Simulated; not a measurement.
# Br_F (0) in a 64-atom cell of YF3 (Pnma)

How does the lattice of YF3 (Pnma) respond to Br_F at charge 0, and which states lie at the filling edge? The model is a cell of 64 host atoms with 1 F taken out and 1 Br put in.

Program: an electronic-structure code. Level of theory: plane-wave PAW DFT, PBEsol; relaxation and single points of a defect supercell. Results are calculated unless marked as measured.

Most raw output is cut from this account.

### Step 1. Starting point

The cell holds 64 atoms: 16 Y, 47 F and 1 Br. Cell: a = 9.320 Å, b = 9.320 Å, c = 8.738 Å, α = 90.0°, β = 90.0°, γ = 85.6°. It derives from YF3 (space group Pnma). Nearest the centre at fractional (0.614, 0.449, 0.689): Br58 at 0.00 Å, Y36 at 2.28 Å, Y40 at 2.28 Å, Y37 at 2.30 Å, F47 at 2.50 Å, F42 at 2.56 Å, F22 at 2.57 Å, F28 at 2.58 Å.

As a file:

```xyz
64
Lattice="6.3310 6.8394 0.0000 -6.3310 6.8394 0.0000 0.0000 0.0000 8.7381" Properties=species:S:1:pos:R:3 pbc="T T T"
Y    -2.3368    5.1295    4.1010
Y     3.9943    5.1295    4.1010
Y    -0.8287    1.7098    1.9165
Y    -0.8287    8.5492    1.9165
Y     0.8287    5.1295    2.4525
Y     0.8287   11.9689    2.4525
Y    -3.9943    8.5492    0.2680
Y     2.3368    8.5492    0.2680
F     1.0450    2.9878    1.6515
F     1.0450    9.8272    1.6515
F     2.1205    3.8515    3.8360
F     2.1205   10.6909    3.8360
F    -2.1205    7.2712    0.5330
F     4.2105    7.2712    0.5330
F    -1.0450    6.4075    2.7175
F     5.2860    6.4075    2.7175
F    -3.0192    8.5492    2.5753
F     3.3118    8.5492    2.5753
F    -0.1463    5.1295    0.3908
F    -0.1463   11.9689    0.3908
F     0.1463    1.7098    3.9782
F     0.1463    8.5492    3.9782
F    -3.3118    5.1295    1.7937
F     3.0192    5.1295    1.7937
F    -5.2860    7.2712    1.6515
F     1.0450    7.2712    1.6515
F    -4.2105    6.4075    3.8360
F     2.1205    6.4075    3.8360
F    -2.1205    2.9878    0.5330
F    -2.1205    9.8272    0.5330
F    -1.0450    3.8515    2.7175
F    -1.0450   10.6909    2.7175
Y    -2.3368    5.1295    8.4700
Y     3.9943    5.1295    8.4700
Y    -0.8287    1.7098    6.2855
Y    -0.8287    8.5492    6.2855
Y     0.8287    5.1295    6.8216
Y     0.8287   11.9689    6.8216
Y    -3.9943    8.5492    4.6370
Y     2.3368    8.5492    4.6370
F     1.0450    2.9878    6.0206
F     1.0450    9.8272    6.0206
F     2.1205    3.8515    8.2051
F     2.1205   10.6909    8.2051
F    -2.1205    7.2712    4.9020
F     4.2105    7.2712    4.9020
F    -1.0450    6.4075    7.0865
F     5.2860    6.4075    7.0865
F    -3.0192    8.5492    6.9444
F     3.3118    8.5492    6.9444
F    -0.1463    5.1295    4.7598
F    -0.1463   11.9689    4.7598
F     0.1463    1.7098    8.3472
F     0.1463    8.5492    8.3472
F    -3.3118    5.1295    6.1627
F     3.0192    5.1295    6.1627
F    -5.2860    7.2712    6.0206
Br    1.0450    7.2712    6.0206
F    -4.2105    6.4075    8.2051
F     2.1205    6.4075    8.2051
F    -2.1205    2.9878    4.9020
F    -2.1205    9.8272    4.9020
F    -1.0450    3.8515    7.0865
F    -1.0450   10.6909    7.0865
```

Screening for the image-charge correction: ε∞ = (2.82, 2.74, 2.68), ε0 = (10.04, 9.91, 15.72), from a response run on this crystal (DFPT, PBEsol) at that run's own cell.

The cell's shortest repeat is 8.7 Å.

### Step 2. Geometry, PBEsol

Each atom starts 0.05 Å or so off its site in a random direction. Forces are taken at one point at (¼, ¼, ¼).

File q0.relax/input.yaml:

```yaml
crystal:
  lattice:
    - [6.33103595, 6.83936158, 0.0]
    - [-6.33103595, 6.83936158, 0.0]
    - [0.0, 0.0, 4.36903083]
  atoms:
    - { symbol: "Y", position: [0.19045052, 0.55954948, 0.93865484] }
    - { symbol: "Y", position: [0.69045052, 0.05954948, 0.93865484] }
    - { symbol: "Y", position: [0.05954948, 0.19045052, 0.43865484] }
    - { symbol: "Y", position: [0.55954948, 0.69045052, 0.43865484] }
    - { symbol: "Y", position: [0.44045052, 0.30954948, 0.56134516] }
    - { symbol: "Y", position: [0.94045052, 0.80954948, 0.56134516] }
    - { symbol: "Y", position: [0.30954948, 0.94045052, 0.06134516] }
    - { symbol: "Y", position: [0.80954948, 0.44045052, 0.06134516] }
    - { symbol: F, position: [0.30095837, 0.13589913, 0.3780092] }
    - { symbol: F, position: [0.80095837, 0.63589913, 0.3780092] }
    - { symbol: F, position: [0.44904163, 0.11410087, 0.8780092] }
    - { symbol: F, position: [0.94904163, 0.61410087, 0.8780092] }
    - { symbol: F, position: [0.36410087, 0.69904163, 0.1219908] }
    - { symbol: F, position: [0.86410087, 0.19904163, 0.1219908] }
    - { symbol: F, position: [0.38589913, 0.55095837, 0.6219908] }
    - { symbol: F, position: [0.88589913, 0.05095837, 0.6219908] }
    - { symbol: F, position: [0.38655222, 0.86344778, 0.58945129] }
    - { symbol: F, position: [0.88655222, 0.36344778, 0.58945129] }
    - { symbol: F, position: [0.36344778, 0.38655222, 0.08945129] }
    - { symbol: F, position: [0.86344778, 0.88655222, 0.08945129] }
    - { symbol: F, position: [0.13655222, 0.11344778, 0.91054871] }
    - { symbol: F, position: [0.63655222, 0.61344778, 0.91054871] }
    - { symbol: F, position: [0.11344778, 0.63655222, 0.41054871] }
    - { symbol: F, position: [0.61344778, 0.13655222, 0.41054871] }
    - { symbol: F, position: [0.11410087, 0.94904163, 0.3780092] }
    - { symbol: F, position: [0.61410087, 0.44904163, 0.3780092] }
    - { symbol: F, position: [0.13589913, 0.80095837, 0.8780092] }
    - { symbol: F, position: [0.63589913, 0.30095837, 0.8780092] }
    - { symbol: F, position: [0.05095837, 0.38589913, 0.1219908] }
    - { symbol: F, position: [0.55095837, 0.88589913, 0.1219908] }
    - { symbol: F, position: [0.19904163, 0.36410087, 0.6219908] }
    - { symbol: F, position: [0.69904163, 0.86410087, 0.6219908] }
  supercell: [1, 1, 2]
  defects: [{ substitution: { at: 57, symbol: Br } }]
basis:
  ecutwfc: 420
  xc_grid: 2
hamiltonian:
  xc: pbesol
kpoints:
  mp_grid: { grid: [1, 1, 1], shift: [0.25, 0.25, 0.25] }
scf:
  occupations: { method: fixed }
  max_iter: 80
output:
  forces: true
  charged_corrections: { epsilon: [2.82, 2.74, 2.68], static_epsilon: [10.04, 9.91, 15.72] }
relax:
  f_tol: 0.02
  max_steps: 80
  random_displacement: { amplitude: 0.05, seed: 3916 }
checkpoint:
  write: "../q0.relax.run"
  compress: false
  write_wavefunctions: true
  write_every: 100000
```

Run with:

```sh
$ dft run input.yaml --threads 4 --pin off --max-ram 7536MiB --backend cpu --events-out ev --progress --plain --runs-dir out
```

The job ended after 77 s (4 threads of Arm Neoverse V2, shared host; peak memory 1.6 GiB; 4.8 min of CPU time).

The steps of the relaxation:

| step | energy less that of the first step (eV) | largest force component (eV/Å) |
| --- | --- | --- |
| 1 | 0.0000 | 8.3259 |
| 2 | -3.1216 | 1.6130 |
| 3 | -4.1825 | 1.0918 |
| 4 | -4.4857 | 0.3032 |
| 5 | -4.5341 | 0.1846 |
| 6 | -4.5410 | 0.0598 |
| 7 | -4.5419 | 0.0054 |

The atoms that moved most (Å, from the sites as typed, ahead of the random displacement):

| atom | dx | dy | dz | length |
| --- | --- | --- | --- | --- |
| Br58 | 0.420 | 0.081 | 0.284 | 0.513 |
| Y40 | -0.068 | 0.172 | -0.429 | 0.467 |
| F50 | 0.307 | 0.107 | 0.266 | 0.420 |
| F60 | -0.035 | -0.239 | 0.333 | 0.411 |
| Y37 | -0.054 | -0.247 | 0.155 | 0.296 |
| F42 | -0.074 | 0.134 | -0.173 | 0.231 |
| F18 | 0.048 | -0.042 | -0.175 | 0.186 |
| F54 | -0.086 | 0.104 | 0.118 | 0.179 |

The largest force component ends at 0.0054 eV/Å, within the tolerance of 0.02 eV/Å. The energy fell by 4.54 eV, counted from the randomly displaced start.

Neighbours of Br58 at the end:

| atom | distance (Å) |
| --- | --- |
| F60 | 2.603 |
| Y40 | 2.630 |
| Y37 | 2.651 |
| F50 | 2.676 |
| F42 | 2.694 |
| Y36 | 2.709 |
| F28 | 2.811 |
| F47 | 2.818 |
| F56 | 2.823 |

### Step 3. Levels and charges at this geometry

Defect states can disperse in a cell of this size, so the energy is taken again at a 2×2×2 shifted mesh, on the relaxed structure. This run also reports how far each state near the gap is spread.

The sampling is now a 2×2×2 shifted mesh.

File q0.point/input.yaml:

```yaml
crystal:
  checkpoint: "../q0.relax.run"
  host: checkpoint
basis:
  ecutwfc: 420
  xc_grid: 2
hamiltonian:
  xc: pbesol
kpoints:
  mp_grid: { grid: [2, 2, 2], shift: [0.5, 0.5, 0.5] }
scf:
  occupations: { method: fermi_dirac, width: 0.01 }
  max_iter: 80
output:
  forces: true
  eigenvalues: true
  charged_corrections:
    epsilon: [2.82, 2.74, 2.68]
    static_epsilon: [10.04, 9.91, 15.72]
    defect_position: [0.614101, 0.449042, 0.689005]
  eigenstates: { localisation: true }
  populations: true
  band_densities: [{ bands: [v1, v1] }, { bands: [c1, c1] }]
  write_density: true
  write_potential: true
  volumetric_format: npy
  elf: true
checkpoint:
  read: "../q0.relax.run"
  write: "../q0.point.run"
  compress: false
  write_wavefunctions: false
  write_every: 100000
```

The job ended after 62 s (4 threads; peak memory 4.3 GiB; 4.1 min of CPU time).

Under PBEsol at a 2×2×2 shifted mesh the largest force component on this structure is 0.01 eV/Å.

States next to the filling edge at the first k-point, on the run's own zero (eigenstates.tsv). The participation number counts the atoms that a state is spread over, of 64; bands count from 0.

| spin | band | energy (eV) | occupation | participation | largest share on | share |
| --- | --- | --- | --- | --- | --- | --- |
| both | 250 | 5.770 | 2.00 | 21.9 | F24 | 0.08 |
| both | 251 | 5.821 | 2.00 | 10.3 | F29 | 0.22 |
| both | 252 | 5.843 | 2.00 | 7.1 | F14 | 0.26 |
| both | 253 | 6.686 | 2.00 | 3.8 | Br58 | 0.49 |
| both | 254 | 7.021 | 2.00 | 3.0 | Br58 | 0.56 |
| both | 255 | 7.219 | 2.00 | 2.9 | Br58 | 0.56 |
| both | 256 | 13.278 | 0.00 | 4.0 | Y40 | 0.48 |
| both | 257 | 13.626 | 0.00 | 9.9 | Y36 | 0.29 |
| both | 258 | 13.722 | 0.00 | 22.9 | Y37 | 0.11 |
| both | 259 | 13.777 | 0.00 | 16.4 | Y36 | 0.17 |
| both | 260 | 13.873 | 0.00 | 18.2 | Y1 | 0.16 |

Under PBEsol at the first k-point of a 2×2×2 shifted mesh, the highest filled state is spread over 3 of 64 atoms, and the lowest empty one, 6.06 eV above it, is spread over 4 of 64 atoms.

Valence electrons by atom (Löwdin), nearest atoms first, with the excess over far atoms of the same element, which can also hold differences between inequivalent host sites (the log counts sites from 0):

| atom | distance from the centre (Å) | electrons | excess |
| --- | --- | --- | --- |
| Br58 | 0.51 | 6.876 | - |
| Y36 | 2.41 | 9.730 | 0.082 |
| F47 | 2.53 | 7.447 | 0.020 |
| Y37 | 2.59 | 9.785 | 0.137 |
| F22 | 2.62 | 7.435 | 0.008 |
| Y40 | 2.62 | 9.767 | 0.119 |
| F28 | 2.66 | 7.425 | -0.002 |
| F42 | 2.70 | 7.447 | 0.020 |

Smooth density of the highest filled band in the ab plane at fractional z = 0.689, through the centre, with atoms of Y and F and Br within 0.45 Å of it.

Values in Å⁻³, 13 rows by 16 columns, each cell a mean:
```
0.00 0.00 0.00 0.00 0.00 0.00 0.00 0.00 0.00 0.00 0.00 0.00 0.00 0.00 0.00 0.00
0.00 0.00 0.00 0.00 0.00 0.00 0.00 0.00 0.00 0.00 0.00 0.00 0.00 0.00 0.00 0.00
0.00 0.00 0.00 0.00 0.00 0.00 0.00 0.00 0.00 0.00 0.00 0.00 0.00 0.00 0.00 0.00
0.00 0.00 0.00 0.00 0.00 0.00 0.00 0.00 0.00 0.00 0.00 0.00 0.00 0.00 0.00 0.00
0.00 0.00 0.00 0.00 0.00 0.00 0.00 0.00 0.00 0.00 0.00 0.00 0.00 0.01 0.00 0.00
0.00 0.00 0.00 0.00 0.00 0.00 0.00 0.00 0.02 0.05 0.03 0.00 0.00 0.00 0.00 0.00
0.00 0.00 0.00 0.00 0.00 0.00 0.00 0.01 0.07 0.25 0.18 0.01 0.01 0.00 0.00 0.00
0.00 0.00 0.00 0.00 0.00 0.00 0.00 0.01 0.08 0.26 0.14 0.03 0.04 0.00 0.00 0.00
0.00 0.00 0.00 0.00 0.00 0.00 0.00 0.00 0.02 0.03 0.01 0.04 0.02 0.00 0.00 0.00
0.00 0.00 0.00 0.00 0.00 0.00 0.00 0.00 0.00 0.00 0.00 0.00 0.00 0.00 0.00 0.00
0.00 0.00 0.00 0.00 0.00 0.00 0.00 0.00 0.00 0.00 0.00 0.00 0.00 0.00 0.00 0.00
0.00 0.00 0.00 0.00 0.00 0.00 0.00 0.00 0.00 0.00 0.00 0.00 0.00 0.00 0.00 0.00
0.00 0.00 0.00 0.00 0.00 0.00 0.00 0.00 0.00 0.00 0.00 0.00 0.00 0.00 0.00 0.00
```
Columns run along a (9.3 Å), rows up along b (9.3 Å). Atoms in or near the plane, at fractional coordinates: Y at (0.05, 0.19), Y at (0.56, 0.70), F at (0.29, 0.13), F at (0.80, 0.65), F at (0.12, 0.64), F at (0.61, 0.13), F at (0.11, 0.95), Br at (0.65, 0.42).

Smooth density of the lowest empty band in the ab plane at fractional z = 0.689, through the centre, with atoms of Y and F and Br within 0.45 Å of it.

Ten steps, logarithmic in the rise over the least value, from '0' (0.000 Å⁻³) to '9' (0.062 Å⁻³), each cell a mean:
```
00000000000000000000000000
00000000000000000000000000
00000000000000000000000000
00000000000000000000111100
00000000000111111111111111
00000000000244122112210011
00000000000244221112310000
00100000000122122102543100
00221000000000122100375100
00000000000012211100132111
10000000000123321101355543
20000000000234431114688764
20000000001345541136899875
11100000002456541137999975
02210000111466533426899874
02210001231466423423677763
12321001243244312321355543
22331000133222101110012333
21210000012221000000000012
21110001000110011000000000
42121012100000022000000012
32010001000000000000000002
10000000000000000000000000
00000000000000000000000000
```
Columns run along a (9.3 Å), rows up along b (9.3 Å). Atoms in or near the plane, at fractional coordinates: Y at (0.05, 0.19), Y at (0.56, 0.70), F at (0.29, 0.13), F at (0.80, 0.65), F at (0.12, 0.64), F at (0.61, 0.13), F at (0.11, 0.95), Br at (0.65, 0.42).

Electrostatic potential energy in the ab plane at fractional z = 0.689, through the centre, with atoms of Y and F and Br within 0.45 Å of it. With pseudopotentials it is smooth inside the atoms' cores, unlike the true potential.

Values in eV, 13 rows by 16 columns, each cell a mean:
```
  7 -30 -28   8   9   9  11  13  14  14  14  13  13  12  10   9
  4  -1   0  12  11  10  10  11  10  11  12  13  12   7  -4  -7
 -2  10  13  14  13  13  11   4 -10 -10   4  11  12   5 -14 -21
  6   3   6  14  14  13  10  -8 -39 -41 -14   8  -1  -3   3   0
  9 -27 -27  10  14  14  11   1 -24 -29  -7   7 -24 -28   8  12
 14   3  -1  12  13  14  13  11   7   4   7  10   8   6  13  14
 14  14  14  13  13  13  13  13  10  -6 -25 -10   9  12  13  14
 14  14  14  13  13  11   9   9   8 -23 -43 -34   6  12  13  14
  7   8  11  12  11   6  -2   0   7   4 -12  -3  11  13  13  10
-26 -24  -1  10  11   6  -3  -1   7  12  13  13  14  14  11  -2
-42 -42 -15   4 -16  -9   8   9   9  -9  -1  14  14  14  10 -12
-16 -19  -1   5 -26 -20  11  13   9 -23 -18  12  14  14  12   3
  9  -1   3  11   9   9  12  14  14  12  11  13  13  13  13  11
```
Columns run along a (9.3 Å; values clipped at the 3rd and 97th percentile), rows up along b (9.3 Å). Atoms in or near the plane, at fractional coordinates: Y at (0.05, 0.19), Y at (0.56, 0.70), F at (0.29, 0.13), F at (0.80, 0.65), F at (0.12, 0.64), F at (0.61, 0.13), F at (0.11, 0.95), Br at (0.65, 0.42).

### Step 4. One more run at this charge

The first relaxation is repeated from another random start, with a change in its input.

File q0.try0/input.yaml:

```yaml
crystal:
  lattice:
    - [6.33103595, 6.83936158, 0.0]
    - [-6.33103595, 6.83936158, 0.0]
    - [0.0, 0.0, 4.36903083]
  atoms:
    - { symbol: "Y", position: [0.19045052, 0.55954948, 0.93865484] }
    - { symbol: "Y", position: [0.69045052, 0.05954948, 0.93865484] }
    - { symbol: "Y", position: [0.05954948, 0.19045052, 0.43865484] }
    - { symbol: "Y", position: [0.55954948, 0.69045052, 0.43865484] }
    - { symbol: "Y", position: [0.44045052, 0.30954948, 0.56134516] }
    - { symbol: "Y", position: [0.94045052, 0.80954948, 0.56134516] }
    - { symbol: "Y", position: [0.30954948, 0.94045052, 0.06134516] }
    - { symbol: "Y", position: [0.80954948, 0.44045052, 0.06134516] }
    - { symbol: F, position: [0.30095837, 0.13589913, 0.3780092] }
    - { symbol: F, position: [0.80095837, 0.63589913, 0.3780092] }
    - { symbol: F, position: [0.44904163, 0.11410087, 0.8780092] }
    - { symbol: F, position: [0.94904163, 0.61410087, 0.8780092] }
    - { symbol: F, position: [0.36410087, 0.69904163, 0.1219908] }
    - { symbol: F, position: [0.86410087, 0.19904163, 0.1219908] }
    - { symbol: F, position: [0.38589913, 0.55095837, 0.6219908] }
    - { symbol: F, position: [0.88589913, 0.05095837, 0.6219908] }
    - { symbol: F, position: [0.38655222, 0.86344778, 0.58945129] }
    - { symbol: F, position: [0.88655222, 0.36344778, 0.58945129] }
    - { symbol: F, position: [0.36344778, 0.38655222, 0.08945129] }
    - { symbol: F, position: [0.86344778, 0.88655222, 0.08945129] }
    - { symbol: F, position: [0.13655222, 0.11344778, 0.91054871] }
    - { symbol: F, position: [0.63655222, 0.61344778, 0.91054871] }
    - { symbol: F, position: [0.11344778, 0.63655222, 0.41054871] }
    - { symbol: F, position: [0.61344778, 0.13655222, 0.41054871] }
    - { symbol: F, position: [0.11410087, 0.94904163, 0.3780092] }
    - { symbol: F, position: [0.61410087, 0.44904163, 0.3780092] }
    - { symbol: F, position: [0.13589913, 0.80095837, 0.8780092] }
    - { symbol: F, position: [0.63589913, 0.30095837, 0.8780092] }
    - { symbol: F, position: [0.05095837, 0.38589913, 0.1219908] }
    - { symbol: F, position: [0.55095837, 0.88589913, 0.1219908] }
    - { symbol: F, position: [0.19904163, 0.36410087, 0.6219908] }
    - { symbol: F, position: [0.69904163, 0.86410087, 0.6219908] }
  supercell: [1, 1, 2]
  defects: [{ substitution: { at: 57, symbol: Br } }]
basis:
  ecutwfc: 420
  xc_grid: 2
hamiltonian:
  xc: pbesol
kpoints:
  mp_grid: { grid: [1, 1, 1], shift: [0.25, 0.25, 0.25] }
scf:
  occupations: { method: fixed }
  max_iter: 80
output:
  forces: true
  charged_corrections:
    epsilon: [2.82, 2.74, 2.68]
    static_epsilon: [10.04, 9.91, 15.72]
    defect_position: [0.614101, 0.449042, 0.689005]
relax:
  f_tol: 0.02
  max_steps: 40
  random_displacement: { amplitude: 0.1, seed: 4015 }
```

Wall time 72 s (4 threads); peak memory 1.5 GiB; 4.6 min of CPU time.

The change under test: another random start. Keys that steer the run, such as step limits, occupations and the start, can differ too, as the input shows.

Relaxation path:

| step | energy less that of the first step (eV) | largest force component (eV/Å) |
| --- | --- | --- |
| 1 | 0.0000 | 9.1741 |
| 2 | -3.9922 | 1.7633 |
| 3 | -5.9579 | 0.6231 |
| 4 | -6.3512 | 0.2309 |
| 5 | -6.4024 | 0.1981 |
| 6 | -6.4080 | 0.0431 |
| 7 | -6.4084 | 0.0045 |

The atoms that moved most (Å, from the sites as typed, ahead of the random displacement, the mean shift of all atoms taken out):

| atom | dx | dy | dz | length |
| --- | --- | --- | --- | --- |
| Br58 | 0.419 | 0.081 | 0.284 | 0.513 |
| Y40 | -0.068 | 0.172 | -0.429 | 0.467 |
| F50 | 0.307 | 0.106 | 0.266 | 0.420 |
| F60 | -0.034 | -0.240 | 0.333 | 0.412 |
| Y37 | -0.054 | -0.247 | 0.154 | 0.296 |
| F42 | -0.074 | 0.134 | -0.173 | 0.231 |
| F18 | 0.048 | -0.042 | -0.175 | 0.186 |
| F54 | -0.087 | 0.104 | 0.118 | 0.180 |

With the change (another random start) the relaxation ends 0.000 eV below the first, level with it.

From the caveats of place-levels on the PBEsol run of this state at a 2×2×2 shifted mesh, each cut to its opening words:

- charge 0: its displacements don't fall off away from the defect: farther atoms stand 0.056 Å off the host's places

The relaxation ends 100 meV an atom lower than the displaced start, with a largest force component of 0.0045 eV/Å.

### Step 5. Summary of results

* charge: 0
* total moment: none, the run has no spin polarisation
* energy gained in the first finished relaxation of this state as set up: 4.54 eV, from the randomly displaced start
* largest displacement from the ideal sites: 0.51 Å
* neighbours of Br58: F 2.60, Y 2.63, Y 2.65, F 2.68, F 2.69, Y 2.71 Å
* move of Br58 off its site: 0.51 Å
* highest filled state at the first k-point: spread over 3 of 64 atoms
* lowest empty state at the first k-point: 6.06 eV above it, spread over 4 of 64 atoms

At charge 0 the cell relaxes by 4.54 eV from its start (a figure that depends in part on that start) in its first finished relaxation; after the last one (PBEsol) atoms stand up to 0.51 Å from the ideal sites; at the first k-point the highest filled state is spread over 3 of 64 atoms and the lowest empty one lies 6.06 eV above it. place-levels (PBEsol) holds charge 0 at 0 μB, and puts (+1/0) at 1.38 eV and (0/−1) at 7.53 eV above the valence top, with a gap of 7.89 eV. The energy fell by 4.542 eV from the randomly displaced start; against the sites as typed, Br58 ends farthest off, by 0.51 Å. With the change (another random start) the relaxation ends 0.000 eV below the first, level with it. Limits: the images are only 8.7 Å apart; PBEsol makes the gap too small and tends to spread out bound carriers.

[Logs are printed without paths, hosts, clocks, repeated set-up lines and the standing remarks that a program may print on its own settings, such as how far it seeks lower states.]

[Hosts, paths, dates, database ids (printed as entryN), source tags and the programs' standing remarks are cut or masked in the printed files.]

[A defect's name tells the site on which it was built; relaxed atoms can leave that site.]

[For some hosts the program warned that the k-mesh of the response run may be too coarse for force constants and the static dielectric constant; such warnings are not shown here.]
